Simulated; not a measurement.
# Ba2WNiO6: unfolded bands

Wanted: the spectral function A(k,E) of Ba2WNiO6 along the parent's path. Spin–orbit coupling is left out of the bands unless a step names it.

Method: DFT, LDA+U, plane-wave PAW, default files, scalar-relativistic, in the first sound run; inputs show where later runs differ.

### Step 1. Starting point

Symmetry: Fm-3m, No. 225, cubic system. The conventional cell has a = 8.064 Å, b = 8.064 Å, c = 8.064 Å, α = 90.00°, β = 90.00°, γ = 90.00°. Nearest to W lie 6 O at 1.99 Å. Nearest to Ba lie 12 O at 2.85 Å. Nearest to Ni lie 6 O at 2.04 Å. Nearest to O lie 1 W at 1.99 Å and 1 Ni at 2.04 Å and 4 Ba at 2.85 Å. Farther neighbours and most contacts between anions are not listed.

### Step 2. Effective bands

The supercell folds the bands of 2 small cells together. Projecting each state on the small cell's wave vectors undoes that and gives the initial-state part of what angle-resolved photoemission maps, without matrix elements.

File input.yaml:

```yaml
crystal:
  lattice:
    - [0.0, 4.032, 4.032]
    - [4.032, 0.0, 4.032]
    - [4.032, 4.032, 0.0]
  atoms:
    - { symbol: W, position: [0.0, 0.0, 0.0] }
    - { symbol: Ba, position: [0.75, 0.75, 0.75] }
    - { symbol: Ba, position: [0.25, 0.25, 0.25] }
    - { symbol: Ni, position: [0.5, 0.5, 0.5], spin: 1.0 }
    - { symbol: O, position: [0.753, 0.753, 0.247] }
    - { symbol: O, position: [0.247, 0.247, 0.753] }
    - { symbol: O, position: [0.753, 0.247, 0.753] }
    - { symbol: O, position: [0.247, 0.753, 0.753] }
    - { symbol: O, position: [0.247, 0.753, 0.247] }
    - { symbol: O, position: [0.753, 0.247, 0.247] }
magnetization:
  spin_polarized: true
kpoints:
  mp_grid: { grid: [6, 6, 6] }
  band_path:
    path:
      - [[0.0, 0.0, 0.0], [0.5, 0.0, 0.5], [0.625, 0.25, 0.625]]
      - [[0.375, 0.375, 0.75], [0.0, 0.0, 0.0], [0.5, 0.5, 0.5], [0.5, 0.25, 0.75], [0.5, 0.0, 0.5]]
    npoints: 8
scf:
  occupations: { method: fermi_dirac, width: 0.02 }
  n_extra_bands: 10
hamiltonian:
  xc: lda
  pseudopotentials: { kind: paw }
  hubbard: [{ species: Ni, l: d, u_eff: 6.2 }]
output:
  forces: true
  stress: true
  dos:
    projected: true
    de: 0.05
    e_range: [-30, 12]
    nscf_kmesh: { grid: [8, 8, 8] }
  fatbands: true
  eigenstates:
    kpoints:
      - [0.0, 0.0, 0.0]
      - [0.0625, 0.0, 0.0625]
      - [0.125, 0.0, 0.125]
      - [0.1875, 0.0, 0.1875]
      - [0.25, 0.0, 0.25]
      - [0.3125, 0.0, 0.3125]
      # [... 45 more points ...]
      - [-0.375, -0.375, 0.0]
      - [-0.4375, -0.4375, 0.0]
    e_range: [-9.0, 7.0]
    unfold: { supercell_matrix: [[0, 1, 1], [1, 0, 1], [1, 1, 0]] }
  write_density: true
  write_potential: true
  elf: true
  volumetric_format: npy
```

Started as:

```console
$ dft run input.yaml --threads 4 --pin off --max-ram 10240MiB --backend cpu --events-out ev --progress --plain --runs-dir out
```

Numbers of over 12 decimals in the logs are rounded to 6 here.

Log:

```text
Warning: the band count 54 (scf.n_extra_bands) hosts the net moment |M| = 1.0000 μB (N_el = 88) but caps the reachable moment at 2·n_bands − N_el = 20.0000 μB, below the 55 bands that the automatic rule leaves for it — a moment growing past the seed, or the majority channel's smearing tail, pins there with fewer empty majority states than that count leaves; raise or omit scf.n_extra_bands unless the cap is intended
W: projections on atomic orbitals take those of the free atom [Kr 4d10 4f14] 5s2 5p6 5d4 6s2, of charge +0.00 (hamiltonian.pseudopotentials.projection_atoms); the dataset's partial waves leave at most 6.5e-5 of an orbital's norm unspanned inside its sphere
Ba: projections on atomic orbitals take those of the free atom [Kr 4d10] 5s2 5p6 6s2, of charge +0.00 (hamiltonian.pseudopotentials.projection_atoms); the dataset's partial waves leave at most 9.7e-6 of an orbital's norm unspanned inside its sphere
Ni: projections on atomic orbitals take those of the free atom [Ne] 3s2 3p6 3d8 4s2, of charge +0.00 (hamiltonian.pseudopotentials.projection_atoms); the dataset's partial waves leave at most 1.6e-6 of an orbital's norm unspanned inside its sphere
O: projections on atomic orbitals take those of the free atom [He] 2s2 2p4, of charge +0.00 (hamiltonian.pseudopotentials.projection_atoms); the dataset's partial waves leave at most 1.9e-8 of an orbital's norm unspanned inside its sphere
scf.n_extra_bands = 10 over 44 filled bands (N_el = 88.0): the run solves 54 bands
Engine: dft, x86_64-unknown-linux-gnu
Pseudopotentials: kind: paw
Pseudopotential: W, paw, valence charge 14, recommended cutoff 420 eV (normal), W.paw
Pseudopotential: Ba, paw, valence charge 10, recommended cutoff 420 eV (normal), Ba.paw
Pseudopotential: Ni, paw, valence charge 18, recommended cutoff 420 eV (normal), Ni.paw
Pseudopotential: O, paw, valence charge 6, recommended cutoff 420 eV (normal), O.paw
Functional definition: SPW92
  exchange = slater_x
  correlation = pw_c
Crystal: 10 atoms, lattice volume = 131.097 Å³
Basis set: ecut = 420 eV, 2637 PW (Γ)
Bands: 54, of which v1, the nominal top of the filled ones, is band 44 counted from 1 (43 counted from 0)
Symmetry: 48 space group operations
Space group: Fm-3m (ITA 225), of the structure as read, at distance tolerance 5.1e-5 Å
Magnetic group: BNS 225.116 (UNI 1618), of the structure as read, at distance tolerance 5.1e-5 Å
k-points: 16 of 216
Non-local potential: W, projectors of the file, l = 0: 3, l = 1: 2, l = 2: 2, l = 3: 1
Non-local potential: Ba, projectors of the file, l = 0: 3, l = 1: 2, l = 2: 2, l = 3: 2
Non-local potential: Ni, projectors of the file, l = 0: 3, l = 1: 2, l = 2: 3, l = 3: 1
Non-local potential: O, projectors of the file, l = 0: 2, l = 1: 2, l = 2: 1
PAW form: soft (Blöchl's): semilocal exchange-correlation on the pseudo side does not see the compensation charge
PAW frozen core: W, regenerated for the run's functional, and the local potential with it (the file was generated under x = pbe(κ = 0.804, μ = 0.219515), c = pbe(β = 0.066725))
PAW frozen core: Ba, regenerated for the run's functional, and the local potential with it (the file was generated under x = pbe(κ = 0.804, μ = 0.219515), c = pbe(β = 0.066725))
PAW frozen core: Ni, regenerated for the run's functional, and the local potential with it (the file was generated under x = pbe(κ = 0.804, μ = 0.219515), c = pbe(β = 0.066725))
PAW frozen core: O, regenerated for the run's functional, and the local potential with it (the file was generated under x = pbe(κ = 0.804, μ = 0.219515), c = pbe(β = 0.066725))
PAW one-centre angular grid: W, 590 points (default); XC on 64 Gauss nodes
PAW one-centre angular grid: Ba, 194 points (default); XC on 64 Gauss nodes
PAW one-centre angular grid: Ni, 590 points (default); XC on 64 Gauss nodes
PAW one-centre angular grid: O, 110 points (default); XC on 64 Gauss nodes
Initial density: superposition of atomic densities (chi_scale 0.1, normalization cell, long waves kept (reshape's long-wave potential 0.01 eV rms))
Starting moments: Σ|m| = 1 μB on 1 of 10 sites
Initial wavefunctions: pseudopotential atomic-orbital guess
Functional: x = slater, c = lda
SCF iter   1: F=—  HF=-30814.826078 eV  |F-HF|=—  |Δ(HF+E_count)|=         —  Δρ=1.49e-1 (↑8.27e-2 ↓1.49e-1)  dr2=8.54e1  dr2_m=1.58e0  M=0.219 μB ∫|m|=0.236 μB  β_m=0.30  ethr=3.10e-3  ⟨swp⟩=10.3  Hψ=8225  notcnv=0  defer=1
preconditioner: auto → Kerker (q_TF=auto, 2.553 Å⁻¹)  [metal: Δε(μ)=0.013 eV  Ē_g=13.654 eV  σ=0.020 eV  W_gap=0.16  n_scr=26 (ndim 8)  ℏωp=27.5 eV  f_vac=0.000  D(μ)=8.19/eV (n_scr^D=64)]
spin=Collinear: Kerker preconditioning applied to the charge; magnetization (m = ρ↑ − ρ↓) channel mixes plain (no charge-response kernel on spin).
SCF iter   2: F=—  HF=-30803.634214 eV  |F-HF|=—  |Δ(HF+E_count)|=    1.12e1  Δρ=5.17e-2 (↑3.89e-2 ↓5.17e-2)  dr2=1.82e1  dr2_m=8.13e-1  M=1.703 μB ∫|m|=1.719 μB  β_m=1.00  ethr=3.10e-3  ⟨swp⟩=4.0  Hψ=4726  notcnv=0  defer=110
preconditioner: auto → Resta (q_TF=auto, 2.553 Å⁻¹)  ε∞=6.1  [insulator: Δε(μ)=0.180 eV  Ē_g=11.898 eV  σ=0.020 eV  W_gap=0.97  n_scr=26 (ndim 8)  ℏωp=26.7 eV  f_vac=0.000  D(μ)=0.19/eV (n_scr^D=0)  ε∞_Penn≈6.1]
spin=Collinear: Resta preconditioning applied to the charge; magnetization (m = ρ↑ − ρ↓) channel mixes plain (no charge-response kernel on spin).
SCF iter   3: F=—  HF=-30800.387055 eV  |F-HF|=—  |Δ(HF+E_count)|=    3.25e0  Δρ=2.82e-2 (↑2.34e-2 ↓2.82e-2)  dr2=5.47e0  dr2_m=2.14e-1  M=2.000 μB ∫|m|=2.055 μB  β_m=1.00  ethr=3.10e-3  ⟨swp⟩=4.4  Hψ=3979  notcnv=0  defer=131
SCF iter   4: F=—  HF=-30799.744501 eV  |F-HF|=—  |Δ(HF+E_count)|=   6.43e-1  Δρ=1.58e-2 (↑1.21e-2 ↓1.58e-2)  dr2=7.63e-1  dr2_m=9.05e-2  M=2.000 μB ∫|m|=2.074 μB  β_m=1.00  ethr=3.10e-3  ⟨swp⟩=5.0  Hψ=4135  notcnv=0  defer=144
SCF iter   5: F=—  HF=-30800.759367 eV  |F-HF|=—  |Δ(HF+E_count)|=    1.01e0  Δρ=2.35e-2 (↑1.81e-2 ↓2.35e-2)  dr2=3.00e0  dr2_m=2.77e-2  M=2.000 μB ∫|m|=2.074 μB  β_m=1.00  ethr=8.67e-4  ⟨swp⟩=4.0  Hψ=3875  notcnv=0  defer=151
SCF iter   6: F=—  HF=-30800.547260 eV  |F-HF|=—  |Δ(HF+E_count)|=   2.12e-1  Δρ=8.84e-3 (↑5.12e-3 ↓8.84e-3)  dr2=2.58e-1  dr2_m=6.27e-3  M=2.000 μB ∫|m|=2.065 μB  β_m=0.30  ethr=8.67e-4  ⟨swp⟩=4.2  Hψ=3710  notcnv=0  defer=152
Mixer restart at iter 6: flushing history
spin-set hold released at iteration 6 (site moments contracting): the magnetisation degrees of freedom join the quasi-Newton model from the next iteration; the mixer history was flushed
SCF iter   7: F=—  HF=-30800.773520 eV  |F-HF|=—  |Δ(HF+E_count)|=   2.26e-1  Δρ=6.21e-3 (↑2.82e-3 ↓6.21e-3)  dr2=1.20e-1  dr2_m=8.13e-3  M=2.000 μB ∫|m|=2.063 μB  β_m=0.65  ethr=2.93e-4  ⟨swp⟩=2.7  Hψ=3022  notcnv=0  defer=157
SCF iter   8: F=—  HF=-30801.049333 eV  |F-HF|=—  |Δ(HF+E_count)|=   2.76e-1  Δρ=6.86e-3 (↑3.28e-3 ↓6.86e-3)  dr2=1.21e-1  dr2_m=6.42e-3  M=2.000 μB ∫|m|=2.061 μB  β_m=0.57  ethr=1.36e-4  ⟨swp⟩=3.8  Hψ=3556  notcnv=0  defer=156
SCF iter   9: F=—  HF=-30801.021106 eV  |F-HF|=—  |Δ(HF+E_count)|=   2.82e-2  Δρ=1.60e-3 (↑1.60e-3 ↓7.22e-4)  dr2=3.66e-3  dr2_m=6.70e-4  M=2.000 μB ∫|m|=2.056 μB  β_m=0.73  ethr=1.36e-4  ⟨swp⟩=3.2  Hψ=3072  notcnv=0  defer=156
SCF iter  10: F=—  HF=-30801.023162 eV  |F-HF|=—  |Δ(HF+E_count)|=   2.06e-3  Δρ=5.33e-4 (↑5.33e-4 ↓5.32e-4)  dr2=2.20e-3  dr2_m=1.54e-5  M=2.000 μB ∫|m|=2.055 μB  β_m=0.65  ethr=4.16e-6  ⟨swp⟩=3.0  Hψ=3421  notcnv=0  defer=157
SCF iter  11: F=—  HF=-30801.022648 eV  |F-HF|=—  |Δ(HF+E_count)|=   5.14e-4  Δρ=4.38e-4 (↑2.23e-4 ↓4.38e-4)  dr2=3.29e-4  dr2_m=2.14e-5  M=2.000 μB ∫|m|=2.054 μB  β_m=0.81  ethr=2.49e-6  ⟨swp⟩=2.5  Hψ=3113  notcnv=0  defer=156
SCF iter  12: F=—  HF=-30801.022573 eV  |F-HF|=—  |Δ(HF+E_count)|=   7.50e-5  Δρ=7.00e-5 (↑4.27e-5 ↓7.00e-5)  dr2=1.88e-5  dr2_m=1.12e-6  M=2.000 μB ∫|m|=2.054 μB  β_m=0.86  ethr=3.73e-7  ⟨swp⟩=2.1  Hψ=2916  notcnv=0  defer=156
SCF iter  13: F=—  HF=-30801.022567 eV  |F-HF|=—  |Δ(HF+E_count)|=   6.28e-6  Δρ=1.81e-5 (↑1.79e-5 ↓1.81e-5)  dr2=1.88e-6  dr2_m=3.05e-9  M=2.000 μB ∫|m|=2.054 μB  β_m=0.93  ethr=2.14e-8  ⟨swp⟩=2.0  Hψ=2959  notcnv=0  defer=156
SCF iter  14: F=—  HF=-30801.022567 eV  |F-HF|=—  |Δ(HF+E_count)|=   4.86e-7  Δρ=1.07e-5 (↑1.07e-5 ↓8.10e-6)  dr2=3.02e-7  dr2_m=1.06e-8  M=2.000 μB ∫|m|=2.054 μB  β_m=0.88  ethr=2.14e-9  ⟨swp⟩=2.0  Hψ=2822  notcnv=0  defer=156
SCF iter  15: F=-30801.022567 eV  HF=-30801.022567 eV  |F-HF|=4.22e-10  |Δ(HF+E_count)|=   9.08e-8  Δρ=1.92e-6 (↑6.28e-7 ↓1.92e-6)  dr2=5.77e-9  dr2_m=1.36e-9  M=2.000 μB ∫|m|=2.054 μB  ethr=1.14e-10  ⟨swp⟩=23.5  Hψ=17139  notcnv=0
SCF 1 converged in 15 iterations: F = -30801.022567 eV  dr2 = 5.77e-9
  greatest PAW one-centre occupation: 1.003 electrons in one spin orbital (limit 2), on the Ni atom at site 3 (counted from 0), in its partial waves of l = 1
Symmetry: 8 space group operations
k-points: 36 of 216
Initial density: read from a saved state, or passed on in memory by an earlier SCF of this step, an earlier step, the calling program or the single point that the run made first
Starting moments: Σ|m| = 1 μB on 1 of 10 sites; this step starts from the density that it was given
Initial wavefunctions: those read from a saved state, or passed on in memory by an earlier step or the calling program
iter 1 solved again at ethr=6.55e-12 eV; its pass at ethr=1.14e-6 eV (dr2=5.77e-9 eV) is discarded
SCF iter   1: F=—  HF=-30801.022567 eV  |F-HF|=—  |Δ(HF+E_count)|=         —  Δρ=1.92e-6 (↑6.28e-7 ↓1.92e-6)  dr2=5.77e-9  dr2_m=1.36e-9  M=2.000 μB ∫|m|=2.054 μB  ethr=6.55e-12  ⟨swp⟩=1.0  Hψ=18089  notcnv=0
preconditioner: auto → Resta (q_TF=auto, 2.553 Å⁻¹)  ε∞=5.5  [insulator: Δε(μ)=2.332 eV  Ē_g=12.915 eV  σ=0.020 eV  W_gap=1.00  n_scr=26 (ndim 8)  ℏωp=27.5 eV  f_vac=0.000  D(μ)=0.00/eV (n_scr^D=0)  ε∞_Penn≈5.5]
spin=Collinear: Resta preconditioning applied to the charge; magnetization (m = ρ↑ − ρ↓) channel mixes plain (no charge-response kernel on spin).
an SCF along what the orbitals of the run's state read of its open shells (or to have them read: on a GPU, or by another smearing), with 40 of the crystal's symmetry operations given up (36 k-points in place of 16), reached no lower state that the run goes on to. This is no proof of a minimum
NSCF: frozen V_eff on 50 k-points
NSCF: frozen V_eff on 29 k-points
[...]
SCF converged after 15 iterations
Magnetization: 2.0000 μB (45.0000 up, 43.0000 down)
Absolute magnetization: 2.0527 μB (∫|ρ↑−ρ↓|, with the PAW one-centre terms)
Spin contamination: 0.0035 ħ² per cell (⟨S²⟩ above its minimum at these occupations)
Per-site moments (μB) at R_I (Å): [(0.025741, 0.821621), (-0.00138741, 1.176102), (-0.00138741, 1.176102), (1.685265, 0.841579), (0.036617, 0.821621), (0.036617, 0.8216208), (0.036617, 0.821621), (0.036617, 0.821621), (0.036617, 0.8216208), (0.036617, 0.8216208)]
Free energy (F): -30801.022567 eV
Harris-Foulkes:  -30801.022567 eV  (|F-HF|=4.22e-10)
Internal energy: -30801.022567 eV  (E = F + TS)
E sigma→0 (E₀):  -30801.022567 eV
Fermi energy:    11.714658 eV
--- Per-component energies (eV) ---
  E_band       = -578.156834
  E_kinetic    = 2101.675803
  E_local      = -8282.807735  (includes V_loc(G=0)·N_el)
  E_nonlocal   = 1064.305367
  E_hartree    = 3343.527605
  E_xc         = -1117.358379
  E_vxc        = -1178.082080  (∫ρ·V_xc dr)
  E_hubbard    = 0.972389  (on-site DFT+U / exact-exchange correction)
  E_vhub       = -23.636372  (the Hubbard potential's part of the band-sum identity)
  E_paw        = -20866.738914  (= ΣΔE_a)
  E_vpaw       = -946.678854  (= ΣTr[D̂ρ^β])
  E_aug_tail   = 0.015373  (compensation charges beyond the density's cutoff)
  E_ewald      = -7046.477909
  E_core_change = 1.863834  (= ΣΔE_core)
  E_smearing   = -0.000000  (= −TS)
  E_closure    = -0.000000  (closes the sum)
  Σ components = -30801.022567   (vs F -30801.022567, Δ=0.00e0)
--- Forces (eV/Å), atoms counted from 1 ---
  atom   1  W     -0.00000000     0.00000000    -0.00000000
  atom   2  Ba    -0.00000000    -0.00000000     0.00000000
  atom   3  Ba    -0.00000000    -0.00000000     0.00000000
  atom   4  Ni     0.00000000    -0.00000000    -0.00000000
  atom   5  O     -0.00000000     0.00000000     2.22169153
  atom   6  O      0.00000000    -0.00000000    -2.22169153
  atom   7  O     -0.00000000     2.22169153     0.00000000
  atom   8  O      2.22169153     0.00000000    -0.00000000
  atom   9  O      0.00000000    -2.22169153     0.00000000
  atom  10  O     -2.22169153    -0.00000000     0.00000000
  max |Σ_I F_I| component: 8.77e-16 eV/Å
--- Stress (GPa, compression-positive) ---
      -11.167306      -0.000000      -0.000000
       -0.000000     -11.167306      -0.000000
       -0.000000       0.000000     -11.167306
  P = ⅓ Tr σ = -11.1673 GPa (-111.673 kbar)
--- Band table (eV; the first three rows and the last of 32) ---
  k-point 0 ↑: bands = [... 40 lower, 9.9317, 9.9317, 10.1790, 10.1790, 10.1790, 13.1196, 13.1196, 13.1196, ... 6 higher]
  k-point 1 ↑: bands = [... 40 lower, 9.9752, 9.9752, 10.0940, 10.0940, 10.0997, 13.1317, 13.1678, 13.1678, ... 6 higher]
  k-point 2 ↑: bands = [... 40 lower, 9.6827, 9.6827, 9.8906, 10.3651, 10.3651, 13.1479, 13.2172, 13.2172, ... 6 higher]
  k-point 15 ↓: bands = [... 40 lower, 9.8044, 9.8465, 10.0280, 13.0858, 13.5112, 13.7743, 13.8634, 14.0269, ... 6 higher]
Occupation matrices written to <dir>
```

Wall time 46 s (4 threads of Intel Xeon Platinum 8488C (Sapphire Rapids), shared host); peak memory 1.3 GiB.

This step gave:

```yaml
free_energy: -30801.0226 eV
fermi_energy: 11.71 eV
magnetization: 2.000 μB
absolute_magnetization: 2.053 μB
symmetry_operations: 48
pressure: -11.17 GPa
gap_on_the_k_mesh: 2.332 eV
zero_of_energy: valence-band maximum
share_of_occupied_states_in_no_projected_shell: 0.0112 of the occupied states in the window
gap_on_the_path: 2.332 eV
least_direct_gap_on_the_path: 2.622 eV
valence_top_on_path: 0 eV
```

A(k,E), total, spin up over k along the path and E. Zero: valence-band maximum.

Values in eV⁻¹, 12 rows by 16 columns, each cell a mean:
```
0.9 1.4 0.9 0.5 0.1 1.0 1.1 0.9 1.2 0.8 2.2 1.3 0.7 1.6 1.3 0.2
1.5 0.6 0.4 0.1 0.3 0.1 1.0 1.3 0.4 0.0 0.0 0.0 0.1 0.2 0.0 0.3
0.1 0.1 0.1 0.1 0.1 0.0 0.0 0.1 0.0 0.0 0.0 0.0 0.1 0.1 0.0 0.1
0.9 1.0 1.1 1.1 1.2 1.1 1.0 0.8 1.1 1.3 1.3 1.4 1.2 1.2 1.4 1.3
0.0 0.0 0.0 0.0 0.1 0.0 0.0 0.0 0.0 0.0 0.1 0.0 0.0 0.1 0.1 0.1
0.1 0.1 0.1 0.1 0.2 0.3 0.5 0.2 1.1 0.6 0.6 0.4 0.3 0.4 0.4 0.2
4.3 3.1 2.6 2.5 3.1 2.8 3.3 4.4 2.6 2.6 1.7 2.7 2.3 2.0 2.4 3.1
1.8 2.3 2.4 2.3 1.5 1.9 1.7 1.6 1.5 0.7 0.9 0.7 2.1 1.7 0.7 1.0
3.2 2.9 2.5 1.0 1.2 1.2 2.5 3.2 1.5 1.2 1.8 1.5 1.5 2.2 1.6 1.6
1.1 1.0 0.9 1.7 1.0 1.6 1.8 0.9 2.5 2.2 1.5 1.9 2.1 1.1 1.8 1.1
0.1 0.6 0.5 1.0 1.1 1.2 0.3 0.1 0.6 1.5 0.9 1.2 0.6 0.7 0.8 1.0
0.3 0.3 0.5 0.6 0.9 0.4 0.2 0.3 0.1 0.2 1.2 0.9 0.7 0.9 1.0 0.9
```
Columns: k along the path (Å⁻¹) from 0 to 5.89 (not evenly spaced); rows upwards: E (eV) from -7.52 to 6.89.

A(k,E), total, spin dn over k along the path and E. Zero: valence-band maximum.

Values in eV⁻¹, 12 rows by 16 columns, each cell a mean:
```
0.8 1.4 1.1 0.6 0.2 0.8 0.9 0.8 1.1 0.9 2.4 1.3 0.7 1.7 1.2 0.2
1.5 0.5 0.3 0.0 0.2 0.0 1.0 1.3 0.4 0.0 0.1 0.0 0.0 0.3 0.0 0.2
0.4 0.5 0.4 0.8 0.5 0.7 0.7 0.3 1.0 0.6 0.1 0.4 0.7 0.2 0.3 0.5
1.7 1.4 1.6 1.4 1.5 1.2 1.4 1.7 1.0 1.3 2.0 1.5 1.2 1.9 1.7 1.4
0.1 0.0 0.0 0.0 0.0 0.0 0.0 0.1 0.0 0.0 0.1 0.0 0.0 0.1 0.1 0.1
0.2 0.1 0.1 0.1 0.3 0.1 0.1 0.2 0.1 0.1 1.1 0.2 0.1 0.7 0.6 0.4
4.1 2.8 2.2 2.6 2.7 2.9 3.8 4.1 3.6 3.0 1.7 2.7 2.8 1.9 2.5 2.5
1.7 1.8 2.0 1.8 1.0 1.6 1.8 1.7 1.1 0.6 0.9 0.6 1.3 1.4 0.6 0.7
2.5 3.3 3.3 1.7 1.0 1.7 2.7 2.7 2.5 1.7 1.4 1.6 2.4 2.3 1.5 1.1
0.4 0.9 0.9 1.7 2.4 2.0 0.7 0.4 1.3 2.2 2.2 2.0 1.7 1.5 2.6 2.8
0.0 0.2 0.3 0.5 0.6 0.4 0.1 0.0 0.1 0.6 0.8 0.8 0.4 0.6 0.8 0.7
0.0 0.0 0.0 0.0 0.0 0.0 0.0 0.0 0.0 0.0 0.0 0.0 0.0 0.0 0.0 0.0
```
Columns: k along the path (Å⁻¹) from 0 to 5.89 (not evenly spaced); rows upwards: E (eV) from -7.52 to 6.89.

Electronic bands along the path, in eV, zero at the valence-band maximum; # counts the bands kept:

```csv
point,up #25,up #27,up #28,up #29,down #22,down #25,down #26,down #27
Γ,-0.60,-0.35,-0.35,-0.35,-0.53,-0.30,-0.30,-0.30
halfway,-0.93,-0.69,-0.62,-0.38,-1.19,-0.56,-0.56,-0.33
X,-1.15,-0.99,-0.99,-0.40,-1.23,-0.69,-0.69,-0.35
halfway,-1.23,-0.98,-0.98,-0.44,-1.24,-0.71,-0.70,-0.40
U,-1.27,-0.94,-0.59,-0.56,-1.30,-0.72,-0.70,-0.52
jump to K,-1.27,-0.94,-0.59,-0.56,-1.30,-0.72,-0.70,-0.52
halfway,-0.94,-0.66,-0.58,-0.07,-1.16,-0.75,-0.58,-0.53
Γ,-0.60,-0.35,-0.35,-0.35,-0.53,-0.30,-0.30,-0.30
halfway,-0.69,-0.52,-0.32,-0.32,-1.17,-0.62,-0.62,-0.48
L,-1.01,-0.84,0.00,0.00,-0.99,-0.83,-0.83,-0.80
halfway,-0.99,-0.76,-0.64,-0.25,-1.25,-0.79,-0.76,-0.63
W,-1.47,-0.71,-0.71,-0.64,-1.40,-0.74,-0.62,-0.62
halfway,-1.25,-0.92,-0.89,-0.49,-1.32,-0.72,-0.69,-0.44
X,-1.15,-0.99,-0.99,-0.40,-1.23,-0.69,-0.69,-0.35
```

Of the projections kept (W s, W d, Ba s, Ba p, Ni s, Ni d, O s, O p, not projected), the largest for each band there; the rest of the weight can lie on other orbitals:

```csv
point,up #25,up #27,up #28,up #29,down #22,down #25,down #26,down #27
Γ,O p 0.96,O p 0.99,O p 0.99,O p 0.99,O p 0.96,O p 0.99,O p 0.99,O p 0.99
X,O p 0.95,O p 0.85,O p 0.85,O p 0.99,O p 0.93,O p 0.75,O p 0.75,O p 0.99
U,O p 0.93,O p 0.89,O p 0.85,O p 0.95,O p 0.80,O p 0.81,O p 0.79,O p 0.97
K,O p 0.93,O p 0.89,O p 0.85,O p 0.95,O p 0.80,O p 0.81,O p 0.79,O p 0.97
Γ,O p 0.96,O p 0.99,O p 0.99,O p 0.99,O p 0.96,O p 0.99,O p 0.99,O p 0.99
L,O p 0.93,O p 0.98,O p 0.84,O p 0.84,O p 0.98,O p 0.82,O p 0.82,O p 0.98
```

(Part 1 of 3 ends here.)

[Logs are printed without paths, hosts, clocks, repeated set-up lines and the standing remarks that a program may print on its own settings, such as how far it seeks lower states.]

[Hosts, paths, dates, database ids (printed as entryN), source tags and the programs' standing remarks are cut or masked in the printed files.]

[Maps of the electrostatic potential energy from the program leave out the sawtooth potential of an applied field or a dipole correction, so their vacuum need not be flat; work functions include it.]
